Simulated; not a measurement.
# Ga_N in GaN (F-43m), charge +2

One charge state (+2) of a antisite in GaN (F-43m), run in a cell of 54 host atoms with 1 N taken out and 1 Ga put in.

Calculated with an electronic-structure code; plane-wave PAW DFT, r2SCAN; relaxation and single points of a defect supercell at fixed charge in a uniform background.

### Step 1. The structure

The cell holds 54 atoms: 28 Ga and 26 N. Cell: a = 9.542 Å, b = 9.542 Å, c = 9.542 Å, α = 60.0°, β = 60.0°, γ = 60.0°. It derives from GaN (space group F-43m). Nearest the centre at fractional (0.417, 0.417, 0.417): Ga28 at 0.00 Å, Ga29 at 1.95 Å, Ga45 at 1.95 Å, Ga33 at 1.95 Å, Ga27 at 1.95 Å, N46 at 3.18 Å, N34 at 3.18 Å, N16 at 3.18 Å. The cell carries charge +2.

Coordinates:

```xyz
54
Lattice="0.0000 6.7473 6.7473 6.7473 0.0000 6.7473 6.7473 6.7473 0.0000" Properties=species:S:1:pos:R:3 pbc="T T T"
Ga    0.0000    0.0000    0.0000
N     1.1245    1.1245    1.1245
Ga    2.2491    2.2491    0.0000
N     3.3736    3.3736    1.1245
Ga    4.4982    4.4982    0.0000
N     5.6227    5.6227    1.1245
Ga    2.2491    0.0000    2.2491
N     3.3736    1.1245    3.3736
Ga    4.4982    2.2491    2.2491
N     5.6227    3.3736    3.3736
Ga    6.7473    4.4982    2.2491
N     7.8718    5.6227    3.3736
Ga    4.4982    0.0000    4.4982
N     5.6227    1.1245    5.6227
Ga    6.7473    2.2491    4.4982
N     7.8718    3.3736    5.6227
Ga    8.9964    4.4982    4.4982
N    10.1209    5.6227    5.6227
Ga    0.0000    2.2491    2.2491
N     1.1245    3.3736    3.3736
Ga    2.2491    4.4982    2.2491
N     3.3736    5.6227    3.3736
Ga    4.4982    6.7473    2.2491
N     5.6227    7.8718    3.3736
Ga    2.2491    2.2491    4.4982
N     3.3736    3.3736    5.6227
Ga    4.4982    4.4982    4.4982
Ga    5.6227    5.6227    5.6227
Ga    6.7473    6.7473    4.4982
N     7.8718    7.8718    5.6227
Ga    4.4982    2.2491    6.7473
N     5.6227    3.3736    7.8718
Ga    6.7473    4.4982    6.7473
N     7.8718    5.6227    7.8718
Ga    8.9964    6.7473    6.7473
N    10.1209    7.8718    7.8718
Ga    0.0000    4.4982    4.4982
N     1.1245    5.6227    5.6227
Ga    2.2491    6.7473    4.4982
N     3.3736    7.8718    5.6227
Ga    4.4982    8.9964    4.4982
N     5.6227   10.1209    5.6227
Ga    2.2491    4.4982    6.7473
N     3.3736    5.6227    7.8718
Ga    4.4982    6.7473    6.7473
N     5.6227    7.8718    7.8718
Ga    6.7473    8.9964    6.7473
N     7.8718   10.1209    7.8718
Ga    4.4982    4.4982    8.9964
N     5.6227    5.6227   10.1209
Ga    6.7473    6.7473    8.9964
N     7.8718    7.8718   10.1209
Ga    8.9964    8.9964    8.9964
N    10.1209   10.1209   10.1209
```

Known beforehand: the electronic dielectric constant, 6.00, and the static one, 10.56, computed on the host (DFPT, PBEsol, on the r2SCAN cell), and a cell off the functional's own equilibrium shifts the ionic part.

The cell's shortest repeat is 9.5 Å.

### Step 2. Geometry, r2SCAN

Each atom starts 0.05 Å or so off its site in a random direction: a symmetric start keeps its symmetry, and would miss off-centre moves and Jahn–Teller distortions. Forces are taken on a 2×2×2 shifted mesh. The cell holds 2 electrons fewer than the neutral one, with a uniform background that keeps it neutral on the whole.

Contents of qp2.relax/input.yaml:

```yaml
crystal:
  lattice:
    - [0.0, 2.24909694, 2.24909694]
    - [2.24909694, 0.0, 2.24909694]
    - [2.24909694, 2.24909694, 0.0]
  atoms:
    - { symbol: Ga, position: [0.0, 0.0, 0.0] }
    - { symbol: "N", position: [0.25, 0.25, 0.25] }
  supercell: [3, 3, 3]
  defects: [{ substitution: { at: 27, symbol: Ga } }]
total_charge: 2
basis:
  ecutwfc: 500
  xc_grid: 2
hamiltonian:
  xc: r2scan
  pseudopotentials: { kind: paw, paw: { folder: soft_1 } }
kpoints:
  mp_grid: { grid: [2, 2, 2], shift: [0.5, 0.5, 0.5] }
scf:
  occupations: { method: fixed }
  max_iter: 60
output:
  forces: true
  charged_corrections: { epsilon: 6.0, static_epsilon: 10.56 }
relax:
  f_tol: 0.02
  max_steps: 80
  random_displacement: { amplitude: 0.05, seed: 7267 }
checkpoint:
  write: "../qp2.relax.run"
  compress: false
  write_wavefunctions: true
  write_every: 100000
```

The run is started by

```bash
dft run input.yaml --threads 4 --pin off --max-ram 15073MiB --backend cpu --events-out ev --progress --plain --runs-dir out
```

Numbers of over 12 decimals in the logs are rounded to 6 here.

What it wrote:

```text
[... repeated set-up lines and file paths are left out, and long positions are rounded to six places ...]
Engine: dft, aarch64-unknown-linux-gnu
Pseudopotentials: kind: paw
Pseudopotential: Ga, paw, valence charge 13, recommended cutoff 500 eV (meta_gga), soft_1/Ga.paw
Pseudopotential: N, paw, valence charge 5, recommended cutoff 500 eV (meta_gga), soft_1/N.paw
Functional definition: r2SCAN
  parameter k0 = 0.174
  parameter k1 = 0.065
  parameter a1 = 4.9479
  exchange = r2scan_x(k0 = k0, k1 = k1, a1 = a1)
  correlation = r2scan_c
Crystal: 54 atoms, lattice volume = 614.353 Å³
Basis set: ecut = 500 eV, 15593 PW (Γ), exchange–correlation on 144×144×144 points (8 copies of the dense FFT grid, shifted against one another)
Bands: 300, of which v1, the nominal top of the filled ones, is band 246 counted from 1 (245 counted from 0)
Symmetry: 1 space group operations
k-points: 4 of 8 (time reversal used)
Non-local potential: Ga, projectors of the file, l = 0: 2, l = 1: 2, l = 2: 3, l = 3: 1
Non-local potential: N, projectors of the file, l = 0: 2, l = 1: 2, l = 2: 1
PAW form: soft (Blöchl's): semilocal exchange-correlation on the pseudo side does not see the compensation charge
PAW frozen core: Ga, regenerated for the run's functional (the file was generated under x = pbe(κ = 0.804, μ = 0.219515), c = pbe(β = 0.066725))
PAW frozen core: N, regenerated for the run's functional (the file was generated under x = pbe(κ = 0.804, μ = 0.219515), c = pbe(β = 0.066725))
PAW one-centre angular grid: Ga, 590 points (default); XC on 160 Gauss nodes
PAW one-centre angular grid: N, 302 points (default); XC on 160 Gauss nodes
Initial density: superposition of atomic densities (chi_scale 0.1, normalization cell, long waves kept (reshape's long-wave potential 0.42 eV rms))
Initial wavefunctions: pseudopotential atomic-orbital guess
Functional: x = r2scan, c = r2scan; τ floored in thin density (d = 2e-4 eV/Å³)
SCF iter   1: F=—  HF=-116191.797275 eV  |F-HF|=—  |Δ(HF+E_count)|=         —  Δρ=1.20e-1  dr2=7.25e1  dr2_τ=6.17e0  ethr=3.10e-3  ⟨swp⟩=4.0  Hψ=3187  notcnv=0  defer=205
preconditioner: auto → Resta (q_TF=auto, 2.629 Å⁻¹)  ε∞=4.4  [insulator: Δε(μ)=0.060 eV  Ē_g=18.139 eV  n_scr=168 (ndim 8)  ℏωp=33.2 eV  f_vac=0.000  ε∞_Penn≈4.4]
SCF iter   2: F=—  HF=-116175.483343 eV  |F-HF|=—  |Δ(HF+E_count)|=    1.63e1  Δρ=5.39e-2  dr2=1.14e1  dr2_τ=6.25e-1  ethr=3.10e-3  ⟨swp⟩=3.0  Hψ=2312  notcnv=0  defer=208
SCF iter   3: F=—  HF=-116175.454691 eV  |F-HF|=—  |Δ(HF+E_count)|=   2.87e-2  Δρ=1.72e-2  dr2=1.55e0  dr2_τ=9.08e-2  ethr=2.32e-3  ⟨swp⟩=2.0  Hψ=1997  notcnv=0  defer=208
SCF iter   4: F=—  HF=-116175.338216 eV  |F-HF|=—  |Δ(HF+E_count)|=   1.16e-1  Δρ=6.40e-3  dr2=2.31e-1  dr2_τ=1.51e-2  ethr=3.16e-4  ⟨swp⟩=3.0  Hψ=2004  notcnv=0  defer=208
SCF iter   5: F=—  HF=-116175.317826 eV  |F-HF|=—  |Δ(HF+E_count)|=   2.04e-2  Δρ=3.14e-3  dr2=3.75e-2  dr2_τ=2.93e-3  ethr=4.69e-5  ⟨swp⟩=3.0  Hψ=2315  notcnv=0  defer=207
SCF iter   6: F=—  HF=-116175.332946 eV  |F-HF|=—  |Δ(HF+E_count)|=   1.51e-2  Δρ=1.26e-3  dr2=1.13e-2  dr2_τ=1.13e-3  ethr=7.62e-6  ⟨swp⟩=3.0  Hψ=2006  notcnv=0  defer=208
SCF iter   7: F=—  HF=-116175.331433 eV  |F-HF|=—  |Δ(HF+E_count)|=   1.51e-3  Δρ=2.54e-4  dr2=3.74e-4  dr2_τ=4.32e-5  ethr=2.30e-6  ⟨swp⟩=2.0  Hψ=1998  notcnv=0  defer=208
SCF iter   8: F=—  HF=-116175.331518 eV  |F-HF|=—  |Δ(HF+E_count)|=   8.51e-5  Δρ=8.94e-5  dr2=4.09e-5  dr2_τ=2.79e-6  ethr=7.60e-8  ⟨swp⟩=2.0  Hψ=2039  notcnv=0  defer=197
SCF iter   9: F=-116175.331547 eV  HF=-116175.331553 eV  |F-HF|=6.55e-6  |Δ(HF+E_count)|=   3.48e-5  Δρ=3.83e-5  dr2=7.49e-6  dr2_τ=6.23e-7  ethr=2.03e-9  ⟨swp⟩=4.0  Hψ=4168  notcnv=0
SCF 1 converged in 9 iterations: F = -116175.331547 eV  dr2 = 7.49e-6
  greatest PAW one-centre occupation: 0.995 electrons in one spin orbital (limit 2), on the Ga atom at site 27 (counted from 0), in its partial waves of l = 2
relax step   1: F+E_penalty+E_count = -116175.33154654 eV  Δ(F+E_penalty+E_count) = +0.000e0 eV  max|allowed force component| = 7.640e0 eV/Å  Δτ_max = 0.0000 Å  (9 SCF iters, dr2 threshold 1.00e-5 eV, accepted)
[... the SCF cycles and remarks between the steps are left out from here to the last step ...]
relax step   2: F+E_penalty+E_count = -116180.50439770 eV  Δ(F+E_penalty+E_count) = -5.173e0 eV  max|allowed force component| = 2.976e0 eV/Å  Δτ_max = 0.1949 Å  (7 SCF iters, dr2 threshold 1.00e-4 eV, accepted)
relax step   3: F+E_penalty+E_count = -116182.35139867 eV  Δ(F+E_penalty+E_count) = -1.847e0 eV  max|allowed force component| = 2.010e-1 eV/Å  Δτ_max = 0.2000 Å  (7 SCF iters, dr2 threshold 1.00e-4 eV, accepted)
relax step   4: F+E_penalty+E_count = -116182.36979184 eV  Δ(F+E_penalty+E_count) = -1.839e-2 eV  max|allowed force component| = 6.311e-2 eV/Å  Δτ_max = 0.0322 Å  (7 SCF iters, dr2 threshold 2.53e-6 eV, accepted)
relax step   5: F+E_penalty+E_count = -116182.34969878 eV  Δ(F+E_penalty+E_count) = +2.009e-2 eV  max|allowed force component| = 3.171e-1 eV/Å  Δτ_max = 0.0571 Å  (9 SCF iters, rejected (line search))
SCF iter   1: F=—  HF=-116182.340100 eV  |F-HF|=—  |Δ(HF+E_count)|=         —  Δρ=4.38e-3  dr2=5.42e-2  dr2_τ=5.50e-2  ethr=1.16e-4  ⟨swp⟩=5.0  Hψ=2747  notcnv=0  defer=208
SCF iter   2: F=—  HF=-116182.370139 eV  |F-HF|=—  |Δ(HF+E_count)|=   3.00e-2  Δρ=2.15e-3  dr2=9.14e-3  dr2_τ=1.98e-4  ethr=1.10e-5  ⟨swp⟩=3.0  Hψ=2312  notcnv=0  defer=208
SCF iter   3: F=—  HF=-116182.370428 eV  |F-HF|=—  |Δ(HF+E_count)|=   2.89e-4  Δρ=4.74e-4  dr2=1.05e-3  dr2_τ=1.25e-4  ethr=1.86e-6  ⟨swp⟩=2.0  Hψ=1997  notcnv=0  defer=208
SCF iter   4: F=—  HF=-116182.370740 eV  |F-HF|=—  |Δ(HF+E_count)|=   3.12e-4  Δρ=1.58e-4  dr2=1.42e-4  dr2_τ=1.81e-5  ethr=2.13e-7  ⟨swp⟩=2.0  Hψ=1998  notcnv=0  defer=208
SCF iter   5: F=—  HF=-116182.370812 eV  |F-HF|=—  |Δ(HF+E_count)|=   7.25e-5  Δρ=6.78e-5  dr2=2.69e-5  dr2_τ=1.28e-6  ethr=2.89e-8  ⟨swp⟩=2.0  Hψ=1990  notcnv=0  defer=194
SCF iter   6: F=—  HF=-116182.370800 eV  |F-HF|=—  |Δ(HF+E_count)|=   1.28e-5  Δρ=2.66e-5  dr2=4.39e-6  dr2_τ=3.06e-7  ethr=5.47e-9  ⟨swp⟩=2.0  Hψ=1990  notcnv=0  defer=194
SCF iter   7: F=—  HF=-116182.370799 eV  |F-HF|=—  |Δ(HF+E_count)|=   4.59e-7  Δρ=1.20e-5  dr2=7.84e-7  dr2_τ=2.83e-8  ethr=8.93e-10  ⟨swp⟩=2.0  Hψ=1990  notcnv=0  defer=194
SCF iter   8: F=-116182.370799 eV  HF=-116182.370800 eV  |F-HF|=9.89e-8  |Δ(HF+E_count)|=   4.84e-7  Δρ=3.99e-6  dr2=9.35e-8  dr2_τ=1.13e-8  ethr=2.03e-11  ⟨swp⟩=2.2  Hψ=4189  notcnv=0
SCF 6 converged in 8 iterations: F = -116182.370799 eV  dr2 = 9.35e-8
relax step   6: F+E_penalty+E_count = -116182.37079948 eV  Δ(F+E_penalty+E_count) = -1.008e-3 eV  max|allowed force component| = 9.465e-3 eV/Å  Δτ_max = 0.0067 Å  (8 SCF iters, accepted)
NSCF: frozen V_eff on 4 k-points
the band table was solved once a step of the walk had ended and its energy, with any forces and stress, was formed, with the checks that follow a solve (4764 applications of the Hamiltonian). They found nothing against the state; [...]
iter 1 solved again at ethr=1.90e-11 eV; its pass at ethr=3.10e-3 eV (dr2=9.34e-8 eV) is discarded
SCF iter   1: F=—  HF=-116182.370800 eV  |F-HF|=—  |Δ(HF+E_count)|=         —  Δρ=3.99e-6  dr2=9.36e-8  dr2_τ=1.13e-8  ethr=1.90e-11  ⟨swp⟩=1.0  Hψ=3328  notcnv=0
SCF iter   2: F=-116182.370800 eV  HF=-116182.370800 eV  |F-HF|=1.92e-9  |Δ(HF+E_count)|=   2.63e-8  Δρ=1.23e-6  dr2=6.95e-9  dr2_τ=2.37e-9  ethr=1.90e-11  ⟨swp⟩=4.0  Hψ=3968  notcnv=0
SCF 7 converged in 2 iterations: F = -116182.370800 eV  dr2 = 6.95e-9
NSCF: frozen V_eff on 4 k-points
the band table was solved once a step of the walk had ended and its energy, with any forces and stress, was formed, with the checks that follow a solve (3565 applications of the Hamiltonian). They found nothing against the state; [...]
SCF converged after 2 iterations
Free energy (F): -116182.370800 eV
Harris-Foulkes:  -116182.370800 eV  (|F-HF|=1.92e-9)
Internal energy: -116182.370800 eV  (E = F + TS)
E sigma→0 (E₀):  -116182.370800 eV
Fermi energy:    11.046766 eV
--- Per-component energies (eV) ---
  E_band       = -362.789458
  E_kinetic    = 6464.445046
  E_local      = -39004.692352  (includes V_loc(G=0)·N_el)
  E_nonlocal   = -1570.408718
  E_hartree    = 24925.238397
  E_xc         = -3115.953203
  E_vxc        = -3740.226094  (∫ρ·V_xc dr)
  E_paw        = -59670.960569  (= ΣΔE_a)
  E_vpaw       = -12566.455478  (= ΣTr[D̂ρ^β])
  E_aug_tail   = 0.000585  (compensation charges beyond the density's cutoff)
  E_vtau       = 204.070893  (kinetic-family band-sum trace: ∫τ·v_τ [+ j·A + Jᵃ·Aᵃ] dr)
  E_ewald      = -44190.985470
  E_core_change = -19.054514  (= ΣΔE_core)
  E_smearing   = -0.000000  (= −TS)
  E_closure    = 0.000000  (closes the sum)
  E_deformation_potential = 36.800032  (in the stress; not in F)
  Σ components = -116182.370800   (vs F -116182.370800, Δ=0.00e0)
--- Forces (eV/Å), atoms counted from 1 ---
  atom   1  Ga    -0.00027569    -0.00013830     0.00079950
  atom   2  N     -0.00121221    -0.00315060    -0.00460186
  [... 9 atoms left out ...]
  atom  12  N      0.00030383    -0.00388033    -0.00009791
  [... 3 atoms left out ...]
  atom  16  N     -0.00165762     0.00435480     0.00052502
  [... 10 atoms left out ...]
  atom  27  Ga     0.00310318     0.00625032     0.00147913
  atom  28  Ga    -0.00608555    -0.00943992     0.00157984
  atom  29  Ga    -0.00175006     0.00762716     0.00437651
  atom  30  N     -0.00211744    -0.00118842     0.00046799
  [... 2 atoms left out ...]
  atom  33  Ga     0.00160884    -0.00041191    -0.00212341
  atom  34  N     -0.00447453     0.00565685    -0.00597951
  [... 10 atoms left out ...]
  atom  45  Ga     0.00581218     0.00821509    -0.00328741
  atom  46  N      0.00363991    -0.00031350    -0.00374681
  [... 8 atoms left out ...]
  max |Σ_I F_I| component: 1.38e-3 eV/Å
--- Charged-cell corrections in eV (Makov–Payne, q = +2.000 e, ε = 10.560) ---
  F (periodic)     = -116182.370800  (uncorrected; the corrections below are reported, never added to it)
  E_corr1          = +0.926584  (monopole, q²α_M/2εL)
  F Makov-Payne    = -116181.444216  (F + E_corr1; no measured alignment; for a localised charge, not one spread in a band: unchecked)
  no potential alignment in this run, which stands beside a crystal: run the host's input off dft write-host-input, and read the two finished runs by dft place-levels (neither reads a slab, a wire or a sheet, whose cell leaves a vacuum)
--- Band table (eV) ---
  k-point 0: bands = ["-7.1509", "-6.7190", "-6.5765", "-6.5761", [... 292 left out ...] "19.2037", "19.2900", "19.4478", "19.4493"]
  k-point 1: bands = ["-6.9809", "-6.8258", "-6.6965", "-6.6405", [... 292 left out ...] "18.9193", "19.0449", "19.0980", "19.2609"]
  [... further k-points left out ...]
--- Relaxed structure (6 steps of the walk, 5 accepted, 0 SCFs on fresh bases) ---
  F+E_penalty+E_count = -116182.37079948 eV   max|allowed force component| = 9.465e-3 eV/Å
  atoms:
    - { symbol: Ga, position: [-0.000357, -0.000504, -0.000287] }
    - { symbol: N, position: [0.083369, 0.083182, 0.083436] }
    [... 9 atoms left out ...]
    - { symbol: N, position: [0.077287, 0.417702, 0.753479] }
    [... 3 atoms left out ...]
    - { symbol: N, position: [0.077439, 0.753150, 0.417929] }
    [... 10 atoms left out ...]
    - { symbol: Ga, position: [0.317252, 0.317000, 0.317227] }
    - { symbol: Ga, position: [0.416594, 0.416285, 0.417015] }
    - { symbol: Ga, position: [0.317398, 0.317392, 0.712936] }
    - { symbol: N, position: [0.417544, 0.417428, 0.753028] }
    [... 2 atoms left out ...]
    - { symbol: Ga, position: [0.317706, 0.712382, 0.317727] }
    - { symbol: N, position: [0.417615, 0.752807, 0.417697] }
    [... 10 atoms left out ...]
    - { symbol: Ga, position: [0.712690, 0.317434, 0.317466] }
    - { symbol: N, position: [0.752863, 0.417425, 0.417608] }
    [... 8 atoms left out ...]
```

It took 7 min on 4 threads of Arm Neoverse V1, shared host; peak memory 5.3 GiB; 28 min of CPU time.

Relaxation path:

```
step  energy less that of the first step (eV)  largest force component (eV/Å)
   1                                   0.0000                          7.6399
   2                                  -5.1729                          2.9756
   3                                  -7.0199                          0.2010
   4                                  -7.0382                          0.0631
   5                                  -7.0182                          0.3171
   6                                  -7.0393                          0.0095
```

Relaxation step 5 was tried and not accepted.

The atoms that moved most (Å, from the sites as typed, ahead of the random displacement, the mean shift of all atoms taken out):

```
atom      dx      dy      dz  length
Ga27  -0.217  -0.216  -0.216   0.375
Ga29   0.206   0.205  -0.213   0.361
Ga45  -0.213   0.204   0.206   0.359
Ga33   0.205  -0.210   0.205   0.358
 N12   0.032  -0.017  -0.031   0.048
 N44  -0.031  -0.017   0.032   0.048
 N24  -0.016   0.032  -0.031   0.047
 N40  -0.031   0.032  -0.016   0.047
```

The largest force component ends at 0.0095 eV/Å, within the tolerance of 0.02 eV/Å. The energy fell by 7.04 eV, counted from the randomly displaced start.

Neighbours of Ga28 at the end:

```
atom  distance (Å)
Ga29         2.306
Ga45         2.307
Ga33         2.307
Ga27         2.325
 N30         3.216
 N46         3.217
 N34         3.219
 N22         3.219
 N10         3.220
 N26         3.222
 N24         3.223
 N12         3.224
 N40         3.224
 N16         3.225
 N32         3.227
 N44         3.227
```

[end of part 1 of 2]

[Logs are printed without paths, hosts, clocks, repeated set-up lines and the standing remarks that a program may print on its own settings, such as how far it seeks lower states.]

[Hosts, paths, dates, database ids (printed as entryN), source tags and the programs' standing remarks are cut or masked in the printed files.]

[A defect's name tells the site on which it was built; relaxed atoms can leave that site.]

[For some hosts the program warned that the k-mesh of the response run may be too coarse for force constants and the static dielectric constant; such warnings are not shown here.]
